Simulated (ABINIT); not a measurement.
# SnS2 (Berndtite-2T): a self-consistent loop beyond G0W0, cycle by cycle, part 3 of 3

Aim: iterate the self-energy on SnS2 (Berndtite-2T) and follow the gap from cycle to cycle.

ABINIT 10.8.3; PBEsol and many-body steps on it, plane waves. Known limits of the many-body steps: not at the basis limit; no spin-orbit coupling; coarse k mesh.

So far. Step 8 (evGW0, cycle 4): Against the cycle before, the gap moves by −0.003 eV. Step 11 (evGW, cycle 1): Against G0W0 in ABINIT (3×3×2 mesh, 98 bands, screening to 130.6 eV, Godby-Needs plasmon pole), the gap moves by +0.274 eV.

The database entry behind the starting cell differs from later determinations by our own check (c about 0.5 % short), so it need not match the best structure at ambient conditions.

## (13) Screening, 3×3×2 mesh, 98 bands, screening to 130.6 eV

This step: RPA screening on PBEsol from quasiparticle energies, plane waves, norm-conserving pseudopotentials.

The input, run.abi:

```
acell 3*1.0 Angstrom
rprim 
  3.639000000016 -0.000000000004 0.000000000000
  -1.819500000005 3.151466444388 0.000000000000
  0.000000000000 0.000000000000 5.868000000000
ntypat 2
znucl 50 16
natom 3
typat 1 2 2
xred 
  0.000000000000 0.000000000000 0.000000000000
  0.333333333333 0.666666666667 0.250000000000
  0.666666666667 0.333333333333 0.750000000000
pp_dirpath "pseudos"
pseudos "Sn.upf, S.upf"
ecut 38
ngkpt 3 3 2
nshiftk 1
shiftk 0 0 0
kptopt 1
chksymbreak 0
istwfk *1
occopt 1
irdwfk 1
optdriver 3
nband 98
ecuteps 4.8
inclvkb 2
awtr 1
symchi 1
irdqps 1
gwcalctyp 10
nqptdm 5
qptdm 
  0.3333333333 0.0000000000 0.0000000000
  0.3333333333 0.3333333333 0.0000000000
  0.0000000000 0.0000000000 0.5000000000
  0.3333333333 0.0000000000 0.5000000000
  0.3333333333 0.3333333333 0.5000000000
indata_prefix "in"
outdata_prefix "out"
tmpdata_prefix "tmp"
```

The input, mrgscr.stdin:

```
2
merged
q0_SCR
out_SCR
1
```

The run is started by

```sh
$ OMP_NUM_THREADS=1 mpirun -n 8 abinit run.abi > log; mrgscr < mrgscr.stdin
```

Numbers of over 12 decimals in the logs are rounded to 6 here.

The program printed:

```text
.Version 10.8.3 of ABINIT. v10.8.2 released Aug 2026.

 Symmetries : space group P-3 m 1 (#164); Bravais hP (primitive hexag.)
[... echo of the input left out ...]
== DATASET  1 ==================================================================
-   mpi_nproc: 8, omp_nthreads: 1 (-1 if OMP is not activated)

--- !DatasetInfo
iteration_state: {dtset: 1, }
dimensions: {natom: 3, nkpt: 6, mband: 98, nsppol: 1, nspinor: 1, nspden: 1, mpw: 5155, }
cutoff_energies: {ecut:  38.0, pawecutdg:  -1.0, }
[...]
q-point number  1        q = ( 0.333333, 0.000000, 0.000000) [r.l.u.]
--------------------------------------------------------------------------------
[... chi0 elements left out ...]
  Average fulfillment of the sum rule on Im[epsilon] for q-point    2 :     63.65  [%]

--------------------------------------------------------------------------------
  q-point number  2        q = ( 0.333333, 0.333333, 0.000000) [r.l.u.]
--------------------------------------------------------------------------------
[... chi0 elements left out ...]
  Average fulfillment of the sum rule on Im[epsilon] for q-point    3 :     60.39  [%]

 [... 3 further q-points ...]
```

Wall time 8.3 s (8 MPI ranks of Arm Neoverse V1, shared host); peak memory 1.2 GiB.

Numbers from this step:

```
plasma frequency                    : 26.39 eV
plane waves in the screening matrix : 245
```

This screening reads the quasiparticle levels of the cycle before.

## (14) evGW, cycle 2

This step: evGW on PBEsol, plane waves, norm-conserving pseudopotentials.

run.abi, as its differences from that of step 13:

```diff
@@ -24,12 +24,10 @@
 irdwfk 1
-optdriver 3
+optdriver 4
 nband 98
-ecuteps 4.8
-inclvkb 2
-awtr 1
-symchi 1
-irdqps 1
 gwcalctyp 10
-nqptdm 5
-qptdm 
+ecutsigx 38
+symsigma 1
+nkptgw 6
+kptgw 
+  0.0000000000 0.0000000000 0.0000000000
   0.3333333333 0.0000000000 0.0000000000
@@ -39,2 +37,13 @@
   0.3333333333 0.3333333333 0.5000000000
+bdgw 
+  12 21
+  12 21
+  12 21
+  12 21
+  12 21
+  12 21
+ecuteps 4.8
+irdscr 1
+ppmodel 1
+irdqps 1
 indata_prefix "in"
```

The run is started by

```sh
$ OMP_NUM_THREADS=1 mpirun -n 8 abinit run.abi > log
```

The program printed:

```text
.Version 10.8.3 of ABINIT. v10.8.2 released Aug 2026.

 Symmetries : space group P-3 m 1 (#164); Bravais hP (primitive hexag.)
[... echo of the input left out ...]
== DATASET  1 ==================================================================
-   mpi_nproc: 8, omp_nthreads: 1 (-1 if OMP is not activated)

--- !DatasetInfo
iteration_state: {dtset: 1, }
dimensions: {natom: 3, nkpt: 6, mband: 98, nsppol: 1, nspinor: 1, nspden: 1, mpw: 5155, }
cutoff_energies: {ecut:  38.0, pawecutdg:  -1.0, }
[...]
.  kptgw no:  4; Maximum DeltaE = (   0.025   0.019) for band index:  1
.  kptgw no:  5; Maximum DeltaE = (  -0.001  -0.001) for band index: 10
.  kptgw no:  6; Maximum DeltaE = (  -0.001  -0.001) for band index:  1

== END DATASET(S) ==============================================================
================================================================================

 -outvars: echo values of variables after computation  --------
           etotal      0.0000000000E+00
            nband          98
             nkpt           6
          spgroup         164
 [... the other variables as echoed above ...]

 Calculation completed.
```

It took 25 s on 8 MPI ranks; peak memory 1.8 GiB; 3.4 min of CPU time.

Numbers from this step:

| Property | Result |
| --- | --- |
| quasiparticle gap on the mesh | 3.076 eV |
| gap of the density functional on the mesh | 1.819 eV |
| k of the valence top | 0, 0, 0 |
| k of the conduction bottom | 0.3333, 0, 0.5 |
| least direct quasiparticle gap on the computed points | 3.151 eV |

Against the cycle before, the gap moves by +0.006 eV.

## (15) The runs together

Times are wall times on 8 MPI ranks of Arm Neoverse V1, shared host, good to a factor of about two. A run's time includes the screening step that it read.

```csv
run,mesh,bands,screening cutoff (eV),DFT gap (eV),gap on the mesh (eV),direct (eV),ε∞ used,time
G0W0,3×3×2,98,130.6,1.819,2.796,2.862,11.87,18 s
"evGW0, cycle 1",3×3×2,98,130.6,1.819,3.062,3.133,11.87,37 s
"evGW0, cycle 2",3×3×2,98,130.6,1.819,2.894,2.964,11.87,37 s
"evGW0, cycle 3",3×3×2,98,130.6,1.819,2.916,2.986,11.87,37 s
"evGW0, cycle 4",3×3×2,98,130.6,1.819,2.913,2.983,11.87,37 s
"evGW, cycle 1",3×3×2,98,130.6,1.819,3.070,3.144,9.53,40 s
"evGW, cycle 2",3×3×2,98,130.6,1.819,3.076,3.151,9.28,40 s
```

## (16) What came out

```json
{
  "G0W0": "2.796 eV",
  "evGW0, cycle 1": "3.062 eV",
  "evGW0, cycle 2": "2.894 eV",
  "evGW0, cycle 3": "2.916 eV",
  "evGW0, cycle 4": "2.913 eV",
  "evGW, cycle 1": "3.070 eV",
  "evGW, cycle 2": "3.076 eV",
  "known limits": "not at the basis limit; no spin-orbit coupling; coarse k mesh"
}
```

Only the bands that the input lists are updated; the others, empty or deep, keep the functional's energies or take a rigid shift. The evGW loop starts from the last levels of evGW0, so its cycles and time come on top of those. evGW0 ends at 2.91 eV, +0.12 eV from G0W0, after 4 cycles that took 1.7 min beside the first screening; the last moved the gap by 0.003 eV. evGW ends at 3.08 eV, +0.28 eV from G0W0, after 2 cycles that took 79 s beside the first screening; the last moved the gap by 0.006 eV. The first cycle of evGW0 takes the full correction, without the factor Z, so it overshoots the one-shot value. Bands and cutoff are finite, so the gap is not at the basis limit. The miss can reach some tenths of an eV and take either sign; the mesh is an error of its own. A denser mesh or path gives a starting gap of 1.32 eV: the GW mesh misses a band edge, so its gaps are not the fundamental one. The 3×3×2 mesh is coarse for this cell, which bears on the long-range parts of exchange and screening. In the updated screening the q = 0 part is built from Kohn-Sham bands under a rigid shift, the other q from the quasiparticle levels. The many-body steps are scalar-relativistic: spin-orbit coupling is not in them.

[Paths, hosts, dates, memory and timing lines, banners, echoed tables and standing remarks are left out of the program output.]

[Logs are printed without paths, hosts, clocks, repeated set-up lines and the standing remarks that a program may print on its own settings, such as how far it seeks lower states.]

[Runs of the session that timed out or met a known fault of the program may be left out.]

[Hosts, paths, dates, database ids (printed as entryN), source tags and the programs' standing remarks are cut or masked in the printed files.]

[G0W0 gaps are taken among the corrected bands and points alone; a level outside them can change the order at an edge.]

[Where the unnamed code stands beside ABINIT at settings called matched, ABINIT's density can come from a denser mesh and the files from another edition; pairs whose starting gaps differed by over 0.03 eV were left out, so agreement reads better than it is.]
